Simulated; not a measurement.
**Charge state 0 of V_H in AlH3 (Fd-3m)**

Wanted: the geometry of V_H at charge 0 in AlH3 (Fd-3m), and the states that it brings. We take a cell of 128 host atoms with 1 H taken out.

Method: plane-wave PAW DFT, PBEsol; relaxation and single points of a defect supercell.

### Step 1. Set-up

The cell holds 127 atoms: 32 Al and 95 H. Its edges and angles: a = 12.758 Å, b = 12.758 Å, c = 12.758 Å, α = 60.0°, β = 60.0°, γ = 60.0°. It derives from AlH3 (space group Fd-3m). Nearest the centre at fractional (0.348, 0.348, 0.652): Al19 at 1.72 Å, Al20 at 1.72 Å, H13 at 2.36 Å, H15 at 2.36 Å, H31 at 2.36 Å, H29 at 2.36 Å, H22 at 2.51 Å, H24 at 2.51 Å.

Screening for the image-charge correction: ε∞ = 3.61, ε0 = 7.73, computed on the host (DFPT, PBEsol).

The cell's shortest repeat is 12.8 Å.

The run is spin-polarised, with the moment locked to 1 μB.

### Step 2. Relaxing the atoms, PBEsol

Random displacements of about 0.03 Å break the site symmetry at the start, so that the relaxation can reach a distorted minimum if there is one. Forces are taken at the zone centre alone. The electron count is odd, so at least one spin is unpaired; this run locks the moment at 1 μB.

q0_M1.relax/input.yaml reads:

```yaml
crystal:
  lattice:
    - [0.0, 4.51051379, 4.51051379]
    - [4.51051379, 0.0, 4.51051379]
    - [4.51051379, 4.51051379, 0.0]
  atoms:
    - { symbol: Al, position: [0.125, 0.625, 0.625] }
    - { symbol: Al, position: [0.625, 0.125, 0.625] }
    - { symbol: Al, position: [0.625, 0.625, 0.125] }
    - { symbol: Al, position: [0.625, 0.625, 0.625] }
    - { symbol: H, position: [0.30329928, 0.30329928, 0.69670072] }
    - { symbol: H, position: [0.69670072, 0.69670072, 0.30329928] }
    - { symbol: H, position: [0.30329928, 0.69670072, 0.30329928] }
    - { symbol: H, position: [0.69670072, 0.30329928, 0.69670072] }
    - { symbol: H, position: [0.69670072, 0.30329928, 0.30329928] }
    - { symbol: H, position: [0.30329928, 0.69670072, 0.69670072] }
    - { symbol: H, position: [0.94670072, 0.94670072, 0.55329928] }
    - { symbol: H, position: [0.55329928, 0.55329928, 0.94670072] }
    - { symbol: H, position: [0.94670072, 0.55329928, 0.94670072] }
    - { symbol: H, position: [0.55329928, 0.94670072, 0.55329928] }
    - { symbol: H, position: [0.55329928, 0.94670072, 0.94670072] }
    - { symbol: H, position: [0.94670072, 0.55329928, 0.55329928] }
  supercell: [2, 2, 2]
  defects: [{ vacancy: 21 }]
basis:
  ecutwfc: 420
  xc_grid: 2
hamiltonian:
  xc: pbesol
kpoints:
  mp_grid: { grid: [1, 1, 1] }
magnetization:
  spin_polarized: true
  initial_magnetization: 1
  spin_locking: { lock_magnetization: hard }
scf:
  occupations: { method: fixed }
  max_iter: 60
output:
  forces: true
  charged_corrections: { epsilon: 3.61, static_epsilon: 7.73 }
relax:
  f_tol: 0.02
  max_steps: 80
  random_displacement: { amplitude: 0.03, seed: 9343 }
checkpoint:
  write: "../q0_M1.relax.run"
  compress: false
  write_wavefunctions: true
  write_every: 100000
```

Launch:

```sh
$ dft run input.yaml --threads 4 --pin off --max-ram 6594MiB --backend cpu --events-out ev --progress --plain --runs-dir out
```

Numbers of over 12 decimals in the logs are rounded to 6 here.

The log of the run:

```text
[... repeated set-up lines and file paths are left out, and long positions are rounded to six places ...]
Engine: dft, aarch64-unknown-linux-gnu
Pseudopotentials: kind: paw
Pseudopotential: Al, paw, valence charge 3, recommended cutoff 420 eV (normal), Al.paw
Pseudopotential: H, paw, valence charge 1, recommended cutoff 420 eV (normal), H.paw
Functional definition: PBEsol
  exchange = pbesol_x
  correlation = pbesol_c
Crystal: 127 atoms, lattice volume = 1468.243 Å³
Basis set: ecut = 420 eV, 28763 PW (Γ), exchange–correlation on 180×180×180 points (8 copies of the dense FFT grid, shifted against one another)
Bands: 223, of which v1, the nominal top of the filled ones, is band 96 counted from 1 (95 counted from 0)
Symmetry: 1 space group operations
k-points: 1
Non-local potential: Al, projectors of the file, l = 0: 2, l = 1: 2, l = 2: 1
Non-local potential: H, projectors of the file, l = 0: 2, l = 1: 1
PAW form: soft (Blöchl's): semilocal exchange-correlation on the pseudo side does not see the compensation charge
PAW frozen core: Al, regenerated for the run's functional, and the local potential with it (the file was generated under x = pbe(κ = 0.804, μ = 0.219515), c = pbe(β = 0.066725))
PAW one-centre angular grid: Al, 110 points (default); XC on 64 Gauss nodes
PAW one-centre angular grid: H, 110 points (default); XC on 64 Gauss nodes
Initial density: superposition of atomic densities (chi_scale 0.1, normalization cell, long waves kept (reshape's long-wave potential 0.02 eV rms))
Starting moments: Σ|m| = 1 μB on 127 of 127 sites
Initial wavefunctions: pseudopotential atomic-orbital guess
Functional: x = pbesol(κ = 0.804, μ = 0.123457), c = pbesol(β = 0.046)
SCF iter   1: F=—  HF=-18292.788710 eV  |F-HF|=—  |Δ(HF+E_count)|=         —  Δρ=3.74e-2 (↑3.69e-2 ↓3.74e-2)  dr2=6.77e1  dr2_m=5.70e-2  M=1.000 μB ∫|m|=1.027 μB  β_m=0.30  ethr=3.10e-3  ⟨swp⟩=4.0  Hψ=1458  notcnv=0  defer=238
preconditioner: auto → Resta (q_TF=auto, 1.942 Å⁻¹)  ε∞=2.4  [insulator: Δε(μ)=0.931 eV  Ē_g=11.395 eV  n_scr=168 (ndim 8)  ℏωp=13.4 eV  f_vac=0.009  ε∞_Penn≈2.4]
spin=Collinear: Resta preconditioning applied to the charge; magnetization (m = ρ↑ − ρ↓) channel mixes plain (no charge-response kernel on spin).
SCF iter   2: F=—  HF=-18280.404067 eV  |F-HF|=—  |Δ(HF+E_count)|=    1.24e1  Δρ=2.52e-2 (↑2.48e-2 ↓2.52e-2)  dr2=3.25e1  dr2_m=3.41e-2  M=1.000 μB ∫|m|=1.023 μB  β_m=0.63  ethr=3.10e-3  ⟨swp⟩=3.0  Hψ=654  notcnv=0  defer=234
SCF iter   3: F=—  HF=-18268.749041 eV  |F-HF|=—  |Δ(HF+E_count)|=    1.17e1  Δρ=2.03e-3 (↑2.03e-3 ↓1.98e-3)  dr2=2.91e-1  dr2_m=4.02e-4  M=1.000 μB ∫|m|=1.044 μB  β_m=0.82  ethr=3.10e-3  ⟨swp⟩=2.0  Hψ=418  notcnv=0  defer=232
SCF iter   4: F=—  HF=-18269.008026 eV  |F-HF|=—  |Δ(HF+E_count)|=   2.59e-1  Δρ=3.96e-4 (↑3.96e-4 ↓3.85e-4)  dr2=3.04e-2  dr2_m=4.19e-5  M=1.000 μB ∫|m|=1.050 μB  β_m=0.91  ethr=1.52e-4  ⟨swp⟩=3.0  Hψ=659  notcnv=0  defer=247
SCF iter   5: F=—  HF=-18269.062310 eV  |F-HF|=—  |Δ(HF+E_count)|=   5.43e-2  Δρ=1.09e-4 (↑1.09e-4 ↓1.08e-4)  dr2=1.99e-3  dr2_m=1.89e-6  M=1.000 μB ∫|m|=1.051 μB  β_m=0.88  ethr=1.59e-5  ⟨swp⟩=2.5  Hψ=406  notcnv=0  defer=250
SCF iter   6: F=—  HF=-18269.065549 eV  |F-HF|=—  |Δ(HF+E_count)|=   3.24e-3  Δρ=3.72e-5 (↑3.72e-5 ↓3.70e-5)  dr2=1.24e-4  dr2_m=1.79e-7  M=1.000 μB ∫|m|=1.051 μB  β_m=0.93  ethr=1.04e-6  ⟨swp⟩=2.5  Hψ=405  notcnv=0  defer=251
SCF iter   7: F=—  HF=-18269.065912 eV  |F-HF|=—  |Δ(HF+E_count)|=   3.63e-4  Δρ=7.98e-6 (↑7.81e-6 ↓7.98e-6)  dr2=7.99e-6  dr2_m=6.60e-9  M=1.000 μB ∫|m|=1.051 μB  β_m=0.89  ethr=6.51e-8  ⟨swp⟩=2.0  Hψ=636  notcnv=0  defer=251
SCF iter   8: F=-18269.065925 eV  HF=-18269.065924 eV  |F-HF|=1.20e-6  |Δ(HF+E_count)|=   1.23e-5  Δρ=1.80e-6 (↑1.80e-6 ↓1.78e-6)  dr2=3.47e-7  dr2_m=6.94e-10  M=1.000 μB ∫|m|=1.051 μB  ethr=4.18e-9  ⟨swp⟩=3.5  Hψ=837  notcnv=0
SCF 1 converged in 8 iterations: F = -18269.065925 eV  dr2 = 3.47e-7
  greatest PAW one-centre occupation: 0.423 electrons in one spin orbital (limit 2), on the Al atom at site 19 (counted from 0), in its partial waves of l = 0
relax step   1: F+E_penalty+E_count = -18269.06592513 eV  Δ(F+E_penalty+E_count) = +0.000e0 eV  max|allowed force component| = 6.143e-1 eV/Å  Δτ_max = 0.0000 Å  (8 SCF iters, dr2 threshold 1.00e-5 eV, accepted)
[... the SCF cycles and remarks between the steps are left out from here to the last step ...]
relax step   2: F+E_penalty+E_count = -18269.44912566 eV  Δ(F+E_penalty+E_count) = -3.832e-1 eV  max|allowed force component| = 1.933e-1 eV/Å  Δτ_max = 0.1021 Å  (5 SCF iters, dr2 threshold 2.36e-5 eV, accepted)
relax step   3: F+E_penalty+E_count = -18269.50217564 eV  Δ(F+E_penalty+E_count) = -5.305e-2 eV  max|allowed force component| = 2.705e-2 eV/Å  Δτ_max = 0.0414 Å  (6 SCF iters, dr2 threshold 2.33e-6 eV, accepted)
SCF iter   1: F=—  HF=-18269.503792 eV  |F-HF|=—  |Δ(HF+E_count)|=         —  Δρ=2.35e-4 (↑2.33e-4 ↓2.35e-4)  dr2=2.38e-3  dr2_m=2.24e-6  M=1.000 μB ∫|m|=1.054 μB  β_m=0.30  ethr=1.25e-5  ⟨swp⟩=4.0  Hψ=981  notcnv=0  defer=249
SCF iter   2: F=—  HF=-18269.503448 eV  |F-HF|=—  |Δ(HF+E_count)|=   3.43e-4  Δρ=1.65e-4 (↑1.64e-4 ↓1.65e-4)  dr2=1.14e-3  dr2_m=1.34e-6  M=1.000 μB ∫|m|=1.054 μB  β_m=0.64  ethr=1.25e-6  ⟨swp⟩=1.0  Hψ=462  notcnv=0  defer=238
SCF iter   3: F=—  HF=-18269.503150 eV  |F-HF|=—  |Δ(HF+E_count)|=   2.98e-4  Δρ=6.85e-6 (↑6.85e-6 ↓6.78e-6)  dr2=2.80e-6  dr2_m=3.57e-8  M=1.000 μB ∫|m|=1.054 μB  β_m=0.69  ethr=5.96e-7  ⟨swp⟩=3.0  Hψ=437  notcnv=0  defer=237
SCF iter   4: F=—  HF=-18269.503524 eV  |F-HF|=—  |Δ(HF+E_count)|=   3.74e-4  Δρ=1.92e-6 (↑1.92e-6 ↓1.83e-6)  dr2=2.29e-7  dr2_m=3.86e-9  M=1.000 μB ∫|m|=1.054 μB  β_m=0.81  ethr=5.24e-11  ⟨swp⟩=4.5  Hψ=1028  notcnv=0
SCF iter   5: F=-18269.503524 eV  HF=-18269.503524 eV  |F-HF|=1.66e-8  |Δ(HF+E_count)|=   1.71e-7  Δρ=4.13e-7 (↑4.13e-7 ↓4.07e-7)  dr2=1.53e-8  dr2_m=1.60e-10  M=1.000 μB ∫|m|=1.054 μB  ethr=5.24e-11  ⟨swp⟩=3.5  Hψ=837  notcnv=0
SCF 4 converged in 5 iterations: F = -18269.503524 eV  dr2 = 1.53e-8
relax step   4: F+E_penalty+E_count = -18269.50352404 eV  Δ(F+E_penalty+E_count) = -1.348e-3 eV  max|allowed force component| = 5.688e-3 eV/Å  Δτ_max = 0.0102 Å  (5 SCF iters, accepted)
NSCF: frozen V_eff on 1 k-points
the band table was solved once a step of the walk had ended and its energy, with any forces and stress, was formed, with the checks that follow a solve (2997 applications of the Hamiltonian). They found nothing against the state; [...]
SCF converged after 5 iterations
Magnetization: 1.0000 μB (96.0000 up, 95.0000 down)
Absolute magnetization: 1.0624 μB (∫|ρ↑−ρ↓|, with the PAW one-centre terms)
Spin contamination: 0.0023 ħ² per cell (⟨S²⟩ above its minimum at these occupations)
Per-site moments (μB) at R_I (Å): [(6.446733540587837e-5, 0.708297), (6.452063295218521e-5, 0.708239), (0.000829308, 0.708102), [... 124 left out ...]
Free energy (F): -18269.503524 eV
Harris-Foulkes:  -18269.503524 eV  (|F-HF|=1.66e-8)
Internal energy: -18269.503524 eV  (E = F + TS)
E sigma→0 (E₀):  -18269.503524 eV
Fermi energy:    1.038822 (↑ 1.038822, ↓ -0.132984) eV
--- Per-component energies (eV) ---
  E_band       = -764.783261
  E_kinetic    = 2079.090352
  E_local      = -3186.947188  (includes V_loc(G=0)·N_el)
  E_nonlocal   = 450.581278
  E_hartree    = 1048.807712
  E_xc         = -2102.570733
  E_vxc        = -2029.868875  (∫ρ·V_xc dr)
  E_paw        = -14598.009167  (= ΣΔE_a)
  E_vpaw       = -175.136424  (= ΣTr[D̂ρ^β])
  E_aug_tail   = -0.117788  (compensation charges beyond the density's cutoff)
  E_ewald      = -1960.950439
  E_core_change = 0.612449  (= ΣΔE_core)
  E_smearing   = -0.000000  (= −TS)
  E_closure    = 0.000000  (closes the sum)
  Σ components = -18269.503524   (vs F -18269.503524, Δ=0.00e0)
--- Forces (eV/Å), atoms counted from 1 ---
  atom   1  Al    -0.00190338     0.00164555     0.00056393
  atom   2  Al    -0.00153218     0.00147005     0.00158910
  [... 10 atoms left out ...]
  atom  13  H      0.00492639     0.00012336    -0.00109239
  [... 1 atom left out ...]
  atom  15  H      0.00182825     0.00378882    -0.00145537
  [... 3 atoms left out ...]
  atom  19  Al    -0.00155655    -0.00083406    -0.00568784
  atom  20  Al     0.00287130     0.00213523    -0.00491030
  [... 1 atom left out ...]
  atom  22  H     -0.00186668     0.00190621     0.00448932
  atom  23  H      0.00140229    -0.00304239     0.00430513
  atom  24  H      0.00182413    -0.00110305     0.00323868
  atom  25  H     -0.00242185     0.00288584     0.00408958
  [... 3 atoms left out ...]
  atom  29  H     -0.00230554    -0.00141414    -0.00105905
  [... 1 atom left out ...]
  atom  31  H     -0.00175531    -0.00402478    -0.00183694
  [... 96 atoms left out ...]
  max |Σ_I F_I| component: 5.59e-5 eV/Å
--- Band table (eV) ---
  k-point 0 ↑: bands = ["-9.1383", "-8.5429", "-8.5427", "-8.5412", [... 215 left out ...] "10.4915", "10.6423", "10.6475", "10.6538"]
  k-point 0 ↓: bands = ["-9.1257", "-8.5387", "-8.5346", "-8.5324", [... 215 left out ...] "10.5060", "10.6532", "10.6634", "10.6743"]
--- Relaxed structure (4 steps of the walk, 4 accepted, 0 SCFs on fresh bases) ---
  F+E_penalty+E_count = -18269.50352404 eV   max|allowed force component| = 5.688e-3 eV/Å
  atoms:
    - { symbol: Al, position: [0.063330, 0.313769, 0.311243] }
    - { symbol: Al, position: [0.313270, 0.063800, 0.311230] }
    [... 10 atoms left out ...]
    - { symbol: H, position: [0.473896, 0.279973, 0.479374] }
    [... 1 atom left out ...]
    - { symbol: H, position: [0.279676, 0.474239, 0.479351] }
    [... 3 atoms left out ...]
    - { symbol: Al, position: [0.312083, 0.312468, 0.567893] }
    - { symbol: Al, position: [0.312040, 0.312516, 0.807080] }
    [... 1 atom left out ...]
    - { symbol: H, position: [0.149083, 0.348241, 0.652791] }
    - { symbol: H, position: [0.347741, 0.149528, 0.849502] }
    - { symbol: H, position: [0.347780, 0.149517, 0.652890] }
    - { symbol: H, position: [0.149043, 0.348411, 0.849277] }
    [... 3 atoms left out ...]
    - { symbol: H, position: [0.279684, 0.474288, 0.766243] }
    [... 1 atom left out ...]
    - { symbol: H, position: [0.473826, 0.280090, 0.766259] }
    [... 96 atoms left out ...]
```

Elapsed: 50 s, on 4 threads of Arm Neoverse V2, shared host; peak memory 2.2 GiB; 3.2 min of CPU time.

Step by step:

```
step  energy less that of the first step (eV)  largest force component (eV/Å)
   1                                   0.0000                          0.6143
   2                                  -0.3832                          0.1933
   3                                  -0.4363                          0.0271
   4                                  -0.4376                          0.0057
```

The atoms that moved most (Å, from the sites as typed, ahead of the random displacement, the mean shift of all atoms taken out):

```
atom      dx      dy      dz  length
 H29  -0.086  -0.063   0.038   0.113
 H31  -0.063  -0.085   0.038   0.113
 H15   0.062   0.085   0.037   0.112
 H13   0.084   0.063   0.037   0.112
 H27  -0.034  -0.035   0.050   0.069
Al20  -0.049  -0.049  -0.002   0.069
 H12   0.033   0.034   0.050   0.069
Al19   0.048   0.049  -0.002   0.069
```

The largest force component ends at 0.0057 eV/Å, within the tolerance of 0.02 eV/Å. The energy fell by 0.44 eV, counted from the randomly displaced start.

The atoms nearest to the centre after the run:

```
atom  distance (Å)
Al20         1.656
Al19         1.662
 H31         2.265
 H29         2.269
 H13         2.271
 H15         2.273
 H23         2.530
 H25         2.532
 H24         2.532
 H22         2.536
```

(Part 1 of 2 ends here.)

[Logs are printed without paths, hosts, clocks, repeated set-up lines and the standing remarks that a program may print on its own settings, such as how far it seeks lower states.]

[Hosts, paths, dates, database ids (printed as entryN), source tags and the programs' standing remarks are cut or masked in the printed files.]

[A defect's name tells the site on which it was built; relaxed atoms can leave that site.]

[For some hosts the program warned that the k-mesh of the response run may be too coarse for force constants and the static dielectric constant; such warnings are not shown here.]
